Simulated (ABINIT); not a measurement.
# PbO (Massicot): a self-consistent loop beyond G0W0, cycle by cycle, part 2 of 3

Aim: iterate the self-energy on PbO (Massicot) and follow the gap from cycle to cycle.

ABINIT 10.8.3; LDA and many-body steps on it, plane waves. Known limits of the many-body steps: not at the basis limit; no spin-orbit coupling; coarse k mesh.

So far. Step 5 (evGW0, cycle 1): Against G0W0 in ABINIT (2×2×2 mesh, 157 bands, screening to 106.1 eV, Godby-Needs plasmon pole), the gap moves by +0.153 eV. This first cycle still uses the starting levels; it takes the full correction, at all points of the mesh, and its linearised value is 3.291 eV. Step 6 (evGW0, cycle 2): Against the cycle before, the gap moves by −0.102 eV.

## Step 7: evGW0, cycle 3

Level of this step: evGW0 on LDA, plane waves, norm-conserving pseudopotentials (ABINIT).

File run.abi:

```
acell 3*1.0 Angstrom
rprim 
  5.893100000000 0.000000000000 0.000000000000
  0.000000000000 5.490400000000 0.000000000000
  0.000000000000 0.000000000000 4.752800000000
ntypat 2
znucl 82 8
natom 8
typat 1 1 1 1 2 2 2 2
xred 
  0.229700000000 0.988400000000 0.250000000000
  0.770300000000 0.011600000000 0.750000000000
  0.229700000000 0.511600000000 0.750000000000
  0.770300000000 0.488400000000 0.250000000000
  0.865300000000 0.091700000000 0.250000000000
  0.134700000000 0.908300000000 0.750000000000
  0.865300000000 0.408300000000 0.750000000000
  0.134700000000 0.591700000000 0.250000000000
pp_dirpath "pseudos"
pseudos "Pb.upf, O.upf"
ecut 42
ngkpt 2 2 2
nshiftk 1
shiftk 0 0 0
kptopt 1
chksymbreak 0
istwfk *1
occopt 1
irdwfk 1
optdriver 4
nband 157
gwcalctyp 10
ecutsigx 42
symsigma 1
nkptgw 8
kptgw 
  0.0000000000 0.0000000000 0.0000000000
  0.5000000000 0.0000000000 0.0000000000
  0.0000000000 0.5000000000 0.0000000000
  0.5000000000 0.5000000000 0.0000000000
  0.0000000000 0.0000000000 0.5000000000
  0.5000000000 0.0000000000 0.5000000000
  0.0000000000 0.5000000000 0.5000000000
  0.5000000000 0.5000000000 0.5000000000
bdgw 
  41 64
  41 64
  41 64
  41 64
  41 64
  41 64
  41 64
  41 64
ecuteps 3.9
irdscr 1
ppmodel 1
irdqps 1
indata_prefix "in"
outdata_prefix "out"
tmpdata_prefix "tmp"
```

On the command line:

```
OMP_NUM_THREADS=1 mpirun -n 16 abinit run.abi > log
```

Output:

```text
.Version 10.8.3 of ABINIT. v10.8.2 released Aug 2026.

 Symmetries : space group Pb c m (# 57); Bravais oP (primitive ortho.)
[... echo of the input left out ...]
== DATASET  1 ==================================================================
-   mpi_nproc: 16, omp_nthreads: 1 (-1 if OMP is not activated)

--- !DatasetInfo
iteration_state: {dtset: 1, }
dimensions: {natom: 8, nkpt: 8, mband: 157, nsppol: 1, nspinor: 1, nspden: 1, mpw: 13562, }
cutoff_energies: {ecut:  42.0, pawecutdg:  -1.0, }
[...]
.  kptgw no:  3; Maximum DeltaE = (  -0.010   0.003) for band index: 22
[...]
.  kptgw no:  7; Maximum DeltaE = (  -0.002   0.001) for band index: 24
.  kptgw no:  8; Maximum DeltaE = (  -0.007   0.000) for band index: 21

== END DATASET(S) ==============================================================
================================================================================

 -outvars: echo values of variables after computation  --------
           etotal      0.0000000000E+00
            nband         157
             nkpt           8
          spgroup          57
 [... the other variables as echoed above ...]

 Calculation completed.
```

Run time: 2 min. Hardware: 16 MPI ranks of Arm Neoverse V2, shared host; peak memory 18 GiB; 32 min of CPU time.

This step gave:

```yaml
quasiparticle_gap_on_the_mesh: 3.351 eV
gap_of_the_density_functional_on_the_mesh: 2.475 eV
k_of_the_valence_top: 0, 0, 0
k_of_the_conduction_bottom: 0.5, 0.5, 0.5
least_direct_quasiparticle_gap_on_the_computed_points: 3.697 eV
```

Against the cycle before, the gap moves by +0.009 eV.

## Step 8: Screening, 2×2×2 mesh, 157 bands, screening to 106.1 eV

This step: RPA screening on LDA, plane waves, norm-conserving pseudopotentials.

Edit run.abi of step 7 so:

```diff
@@ -29,30 +29,13 @@
 irdwfk 1
-optdriver 4
+optdriver 3
 nband 157
+ecuteps 3.9
+inclvkb 2
+awtr 1
+symchi 1
 gwcalctyp 10
-ecutsigx 42
-symsigma 1
-nkptgw 8
-kptgw 
-  0.0000000000 0.0000000000 0.0000000000
-  0.5000000000 0.0000000000 0.0000000000
-  0.0000000000 0.5000000000 0.0000000000
-  0.5000000000 0.5000000000 0.0000000000
-  0.0000000000 0.0000000000 0.5000000000
-  0.5000000000 0.0000000000 0.5000000000
-  0.0000000000 0.5000000000 0.5000000000
-  0.5000000000 0.5000000000 0.5000000000
-bdgw 
-  41 64
-  41 64
-  41 64
-  41 64
-  41 64
-  41 64
-  41 64
-  41 64
-ecuteps 3.9
-irdscr 1
-ppmodel 1
-irdqps 1
+mbpt_sciss 1.012 eV
+nqptdm 1
+qptdm 
+  0 0 0
 indata_prefix "in"
```

Output:

```text
.Version 10.8.3 of ABINIT. v10.8.2 released Aug 2026.

 Symmetries : space group Pb c m (# 57); Bravais oP (primitive ortho.)
[... echo of the input left out ...]
== DATASET  1 ==================================================================
-   mpi_nproc: 16, omp_nthreads: 1 (-1 if OMP is not activated)

--- !DatasetInfo
iteration_state: {dtset: 1, }
dimensions: {natom: 8, nkpt: 8, mband: 157, nsppol: 1, nspinor: 1, nspden: 1, mpw: 13562, }
cutoff_energies: {ecut:  42.0, pawecutdg:  -1.0, }
electrons: {nelect:   1.12000000E+02, charge:   0.00000000E+00, occopt:   1.00000000E+00, tsmear:   1.00000000E-02, }

 SCREENING: Calculation of the susceptibility and dielectric matrices

 Based on a program developped by R.W. Godby, V. Olevano, G. Onida, and L. Reining.
 Incorporated in ABINIT by V. Olevano, G.-M. Rignanese, and M. Torrent.
.Using double precision arithmetic ; gwpc =  8

[... cell and pseudopotentials left out ...]
--------------------------------------------------------------------------------

 ==== K-mesh for the wavefunctions ====
 Number of points in the irreducible wedge :     8
[... list of points left out ...]
 Together with  8 symmetry operations and time-reversal symmetry
 yields     8 points in the full Brillouin Zone.

 ==== Q-mesh for the screening function ====
 Number of points in the irreducible wedge :     8
[... list of points left out ...]
 Together with  8 symmetry operations and time-reversal symmetry
 yields     8 points in the full Brillouin Zone.

 setmesh: FFT mesh size selected  =    45x   40x   36
          total number of points  =        64800

 vcoul_init : cutoff-mode = AUXILIARY_FUNCTION
 q-points for optical limit:   1
     1)      0.000010    0.000020    0.000030

 Dielectric matrix will be calculated only for some
 selected q points provided by the user through the input variables
 nqptdm and qptdm

- screening: taking advantage of time-reversal symmetry
- Maximum band index for partially occupied states nbvw = 56
- Remaining bands to be divided among processors   nbcw = 101
- Number of bands treated by each node ~6

 rdqps: reading QP wavefunctions of the previous step
        looking for file in_QPS
 file not found, 1st iteration initialized with KS eigenelements

 screening : performing a first self-consistency
 update of the energies in W by a scissor operator
 applying a scissor operator of [eV] :   1.012

 Number of electrons calculated from density =  112.0000; Expected =  112.0000
 average of density, n =  0.107926
 r_s =    1.3030
 omega_plasma =   31.6897 [eV]

 calculating chi0 at frequencies [eV] :
  1    0.000000E+00    0.000000E+00
  2    0.000000E+00    3.168966E+01

--------------------------------------------------------------------------------
  q-point number  1        q = ( 0.000000, 0.000000, 0.000000) [r.l.u.]
--------------------------------------------------------------------------------
[... chi0 elements left out ...]
 For q-point:  0.000010 0.000020 0.000030
  dielectric constant =   5.4159
  dielectric constant without local fields =   6.0191

  Average fulfillment of the sum rule on Im[epsilon] for q-point    1 :     46.80  [%]
[... wings left out ...]
== END DATASET(S) ==============================================================
================================================================================

 -outvars: echo values of variables after computation  --------
           etotal      0.0000000000E+00
            nband         157
             nkpt           8
          spgroup          57
 [... the other variables as echoed above ...]

 Calculation completed.
```

The job ended after 47 s (16 MPI ranks; peak memory 12 GiB).

Numbers from this step:

```yaml
eps_infinity_with_local_fields_on_this_mesh_along_the_program_s_q_direction: 5.416
the_same_without_local_fields: 6.019
plasma_frequency: 31.69 eV
plane_waves_in_the_screening_matrix: 375
```

This screening uses the functional's bands under a rigid shift, the mean opening of the cycle before.

## Step 9: Screening, 2×2×2 mesh, 157 bands, screening to 106.1 eV

This step: RPA screening on LDA from quasiparticle energies, plane waves, norm-conserving pseudopotentials.

Edit run.abi of step 8 so:

```diff
@@ -35,7 +35,13 @@
 symchi 1
+irdqps 1
 gwcalctyp 10
-mbpt_sciss 1.012 eV
-nqptdm 1
+nqptdm 7
 qptdm 
-  0 0 0
+  0.5000000000 0.0000000000 0.0000000000
+  0.0000000000 0.5000000000 0.0000000000
+  0.5000000000 0.5000000000 0.0000000000
+  0.0000000000 0.0000000000 0.5000000000
+  0.5000000000 0.0000000000 0.5000000000
+  0.0000000000 0.5000000000 0.5000000000
+  0.5000000000 0.5000000000 0.5000000000
 indata_prefix "in"
```

File mrgscr.stdin:

```
2
merged
q0_SCR
out_SCR
1
```

On the command line:

```
OMP_NUM_THREADS=1 mpirun -n 16 abinit run.abi > log; mrgscr < mrgscr.stdin
```

Output:

```text
.Version 10.8.3 of ABINIT. v10.8.2 released Aug 2026.

 Symmetries : space group Pb c m (# 57); Bravais oP (primitive ortho.)
[... echo of the input left out ...]
== DATASET  1 ==================================================================
-   mpi_nproc: 16, omp_nthreads: 1 (-1 if OMP is not activated)

--- !DatasetInfo
iteration_state: {dtset: 1, }
dimensions: {natom: 8, nkpt: 8, mband: 157, nsppol: 1, nspinor: 1, nspden: 1, mpw: 13562, }
cutoff_energies: {ecut:  42.0, pawecutdg:  -1.0, }
[...]
q-point number  1        q = ( 0.500000, 0.000000, 0.000000) [r.l.u.]
--------------------------------------------------------------------------------
[... chi0 elements left out ...]
  Average fulfillment of the sum rule on Im[epsilon] for q-point    2 :     54.98  [%]

--------------------------------------------------------------------------------
  q-point number  2        q = ( 0.000000, 0.500000, 0.000000) [r.l.u.]
--------------------------------------------------------------------------------
[... chi0 elements left out ...]
  Average fulfillment of the sum rule on Im[epsilon] for q-point    3 :     53.99  [%]

 [... 5 further q-points ...]
```

It took 26 s on 16 MPI ranks; peak memory 11 GiB; 6.9 min of CPU time.

This step gave:

| Quantity | Value |
| --- | --- |
| plasma frequency | 31.69 eV |
| plane waves in the screening matrix | 375 |

This screening reads the quasiparticle levels of the cycle before.

## Step 10: evGW, cycle 1

This step: evGW on LDA, plane waves, norm-conserving pseudopotentials.

Edit run.abi of step 9 so:

```diff
@@ -29,12 +29,10 @@
 irdwfk 1
-optdriver 3
+optdriver 4
 nband 157
-ecuteps 3.9
-inclvkb 2
-awtr 1
-symchi 1
-irdqps 1
 gwcalctyp 10
-nqptdm 7
-qptdm 
+ecutsigx 42
+symsigma 1
+nkptgw 8
+kptgw 
+  0.0000000000 0.0000000000 0.0000000000
   0.5000000000 0.0000000000 0.0000000000
@@ -46,2 +44,15 @@
   0.5000000000 0.5000000000 0.5000000000
+bdgw 
+  41 64
+  41 64
+  41 64
+  41 64
+  41 64
+  41 64
+  41 64
+  41 64
+ecuteps 3.9
+irdscr 1
+ppmodel 1
+irdqps 1
 indata_prefix "in"
```

On the command line:

```
OMP_NUM_THREADS=1 mpirun -n 16 abinit run.abi > log
```

Output:

```text
.Version 10.8.3 of ABINIT. v10.8.2 released Aug 2026.

 Symmetries : space group Pb c m (# 57); Bravais oP (primitive ortho.)
[... echo of the input left out ...]
== DATASET  1 ==================================================================
-   mpi_nproc: 16, omp_nthreads: 1 (-1 if OMP is not activated)

--- !DatasetInfo
iteration_state: {dtset: 1, }
dimensions: {natom: 8, nkpt: 8, mband: 157, nsppol: 1, nspinor: 1, nspden: 1, mpw: 13562, }
cutoff_energies: {ecut:  42.0, pawecutdg:  -1.0, }
[...]
.  kptgw no:  3; Maximum DeltaE = (  -0.095   0.000) for band index:  5
[...]
.  kptgw no:  7; Maximum DeltaE = (  -0.106   0.000) for band index:  4
.  kptgw no:  8; Maximum DeltaE = (  -0.114   0.000) for band index:  1

== END DATASET(S) ==============================================================
================================================================================

 -outvars: echo values of variables after computation  --------
           etotal      0.0000000000E+00
            nband         157
             nkpt           8
          spgroup          57
 [... the other variables as echoed above ...]

 Calculation completed.
```

Elapsed: 2 min, on 16 MPI ranks; peak memory 18 GiB.

This step gave:

```yaml
quasiparticle_gap_on_the_mesh: 3.529 eV
gap_of_the_density_functional_on_the_mesh: 2.475 eV
k_of_the_valence_top: 0, 0, 0
k_of_the_conduction_bottom: 0.5, 0.5, 0.5
least_direct_quasiparticle_gap_on_the_computed_points: 3.897 eV
```

Against G0W0 in ABINIT (2×2×2 mesh, 157 bands, screening to 106.1 eV, Godby-Needs plasmon pole), the gap moves by +0.238 eV.

## Step 11: Screening, 2×2×2 mesh, 157 bands, screening to 106.1 eV

This step: RPA screening on LDA, plane waves, norm-conserving pseudopotentials.

Edit run.abi of step 10 so:

```diff
@@ -29,30 +29,13 @@
 irdwfk 1
-optdriver 4
+optdriver 3
 nband 157
+ecuteps 3.9
+inclvkb 2
+awtr 1
+symchi 1
 gwcalctyp 10
-ecutsigx 42
-symsigma 1
-nkptgw 8
-kptgw 
-  0.0000000000 0.0000000000 0.0000000000
-  0.5000000000 0.0000000000 0.0000000000
-  0.0000000000 0.5000000000 0.0000000000
-  0.5000000000 0.5000000000 0.0000000000
-  0.0000000000 0.0000000000 0.5000000000
-  0.5000000000 0.0000000000 0.5000000000
-  0.0000000000 0.5000000000 0.5000000000
-  0.5000000000 0.5000000000 0.5000000000
-bdgw 
-  41 64
-  41 64
-  41 64
-  41 64
-  41 64
-  41 64
-  41 64
-  41 64
-ecuteps 3.9
-irdscr 1
-ppmodel 1
-irdqps 1
+mbpt_sciss 1.208 eV
+nqptdm 1
+qptdm 
+  0 0 0
 indata_prefix "in"
```

Output:

```text
.Version 10.8.3 of ABINIT. v10.8.2 released Aug 2026.

 Symmetries : space group Pb c m (# 57); Bravais oP (primitive ortho.)
[... echo of the input left out ...]
== DATASET  1 ==================================================================
-   mpi_nproc: 16, omp_nthreads: 1 (-1 if OMP is not activated)

--- !DatasetInfo
iteration_state: {dtset: 1, }
dimensions: {natom: 8, nkpt: 8, mband: 157, nsppol: 1, nspinor: 1, nspden: 1, mpw: 13562, }
cutoff_energies: {ecut:  42.0, pawecutdg:  -1.0, }
[...]
[... chi0 elements left out ...]
 For q-point:  0.000010 0.000020 0.000030
  dielectric constant =   5.2928
  dielectric constant without local fields =   5.8734

  Average fulfillment of the sum rule on Im[epsilon] for q-point    1 :     47.14  [%]
[... wings left out ...]
== END DATASET(S) ==============================================================
================================================================================

 -outvars: echo values of variables after computation  --------
           etotal      0.0000000000E+00
            nband         157
             nkpt           8
          spgroup          57
 [... the other variables as echoed above ...]

 Calculation completed.
```

It took 47 s on 16 MPI ranks; peak memory 12 GiB; 12 min of CPU time.

This step gave:

```
ε∞ with local fields, on this mesh, along the program's q direction : 5.293
the same without local fields                                       : 5.873
plasma frequency                                                    : 31.69 eV
plane waves in the screening matrix                                 : 375
```

This screening uses the functional's bands under a rigid shift, the mean opening of the cycle before.

## Step 12: Screening, 2×2×2 mesh, 157 bands, screening to 106.1 eV

This step: RPA screening on LDA from quasiparticle energies, plane waves, norm-conserving pseudopotentials.

Edit run.abi of step 11 so:

```diff
@@ -35,7 +35,13 @@
 symchi 1
+irdqps 1
 gwcalctyp 10
-mbpt_sciss 1.208 eV
-nqptdm 1
+nqptdm 7
 qptdm 
-  0 0 0
+  0.5000000000 0.0000000000 0.0000000000
+  0.0000000000 0.5000000000 0.0000000000
+  0.5000000000 0.5000000000 0.0000000000
+  0.0000000000 0.0000000000 0.5000000000
+  0.5000000000 0.0000000000 0.5000000000
+  0.0000000000 0.5000000000 0.5000000000
+  0.5000000000 0.5000000000 0.5000000000
 indata_prefix "in"
```

mrgscr.stdin is that of step 9.

On the command line:

```
OMP_NUM_THREADS=1 mpirun -n 16 abinit run.abi > log; mrgscr < mrgscr.stdin
```

Output:

```text
.Version 10.8.3 of ABINIT. v10.8.2 released Aug 2026.

 Symmetries : space group Pb c m (# 57); Bravais oP (primitive ortho.)
[... echo of the input left out ...]
== DATASET  1 ==================================================================
-   mpi_nproc: 16, omp_nthreads: 1 (-1 if OMP is not activated)

--- !DatasetInfo
iteration_state: {dtset: 1, }
dimensions: {natom: 8, nkpt: 8, mband: 157, nsppol: 1, nspinor: 1, nspden: 1, mpw: 13562, }
cutoff_energies: {ecut:  42.0, pawecutdg:  -1.0, }
[...]
q-point number  1        q = ( 0.500000, 0.000000, 0.000000) [r.l.u.]
--------------------------------------------------------------------------------
[... chi0 elements left out ...]
  Average fulfillment of the sum rule on Im[epsilon] for q-point    2 :     55.31  [%]

--------------------------------------------------------------------------------
  q-point number  2        q = ( 0.000000, 0.500000, 0.000000) [r.l.u.]
--------------------------------------------------------------------------------
[... chi0 elements left out ...]
  Average fulfillment of the sum rule on Im[epsilon] for q-point    3 :     54.30  [%]

 [... 5 further q-points ...]
```

Run time: 26 s. Hardware: 16 MPI ranks; peak memory 11 GiB; 6.9 min of CPU time.

This step gave:

- plasma frequency: 31.69 eV
- plane waves in the screening matrix: 375

This screening reads the quasiparticle levels of the cycle before.

## Step 13: evGW, cycle 2

This step: evGW on LDA, plane waves, norm-conserving pseudopotentials.

Edit run.abi of step 12 so:

```diff
@@ -29,12 +29,10 @@
 irdwfk 1
-optdriver 3
+optdriver 4
 nband 157
-ecuteps 3.9
-inclvkb 2
-awtr 1
-symchi 1
-irdqps 1
 gwcalctyp 10
-nqptdm 7
-qptdm 
+ecutsigx 42
+symsigma 1
+nkptgw 8
+kptgw 
+  0.0000000000 0.0000000000 0.0000000000
   0.5000000000 0.0000000000 0.0000000000
@@ -46,2 +44,15 @@
   0.5000000000 0.5000000000 0.5000000000
+bdgw 
+  41 64
+  41 64
+  41 64
+  41 64
+  41 64
+  41 64
+  41 64
+  41 64
+ecuteps 3.9
+irdscr 1
+ppmodel 1
+irdqps 1
 indata_prefix "in"
```

On the command line:

```
OMP_NUM_THREADS=1 mpirun -n 16 abinit run.abi > log
```

Output:

```text
.Version 10.8.3 of ABINIT. v10.8.2 released Aug 2026.

 Symmetries : space group Pb c m (# 57); Bravais oP (primitive ortho.)
[... echo of the input left out ...]
== DATASET  1 ==================================================================
-   mpi_nproc: 16, omp_nthreads: 1 (-1 if OMP is not activated)

--- !DatasetInfo
iteration_state: {dtset: 1, }
dimensions: {natom: 8, nkpt: 8, mband: 157, nsppol: 1, nspinor: 1, nspden: 1, mpw: 13562, }
cutoff_energies: {ecut:  42.0, pawecutdg:  -1.0, }
[...]
.  kptgw no:  6; Maximum DeltaE = (  -0.014   0.001) for band index:  3
.  kptgw no:  7; Maximum DeltaE = (  -0.016   0.000) for band index:  1
.  kptgw no:  8; Maximum DeltaE = (  -0.014   0.000) for band index:  5

== END DATASET(S) ==============================================================
================================================================================

 -outvars: echo values of variables after computation  --------
           etotal      0.0000000000E+00
            nband         157
             nkpt           8
          spgroup          57
 [... the other variables as echoed above ...]

 Calculation completed.
```

Run time: 2 min. Hardware: 16 MPI ranks; peak memory 18 GiB; 31 min of CPU time.

Numbers from this step:

```yaml
quasiparticle_gap_on_the_mesh: 3.547 eV
gap_of_the_density_functional_on_the_mesh: 2.475 eV
k_of_the_valence_top: 0, 0, 0
k_of_the_conduction_bottom: 0.5, 0.5, 0.5
least_direct_quasiparticle_gap_on_the_computed_points: 3.919 eV
```

Against the cycle before, the gap moves by +0.018 eV.

(Part 2 of 3 ends here.)

[Paths, hosts, dates, memory and timing lines, banners, echoed tables and standing remarks are left out of the program output.]

[Logs are printed without paths, hosts, clocks, repeated set-up lines and the standing remarks that a program may print on its own settings, such as how far it seeks lower states.]

[Runs of the session that timed out or met a known fault of the program may be left out.]

[Hosts, paths, dates, database ids (printed as entryN), source tags and the programs' standing remarks are cut or masked in the printed files.]

[G0W0 gaps are taken among the corrected bands and points alone; a level outside them can change the order at an edge.]

[Where the unnamed code stands beside ABINIT at settings called matched, ABINIT's density can come from a denser mesh and the files from another edition; pairs whose starting gaps differed by over 0.03 eV were left out, so agreement reads better than it is.]
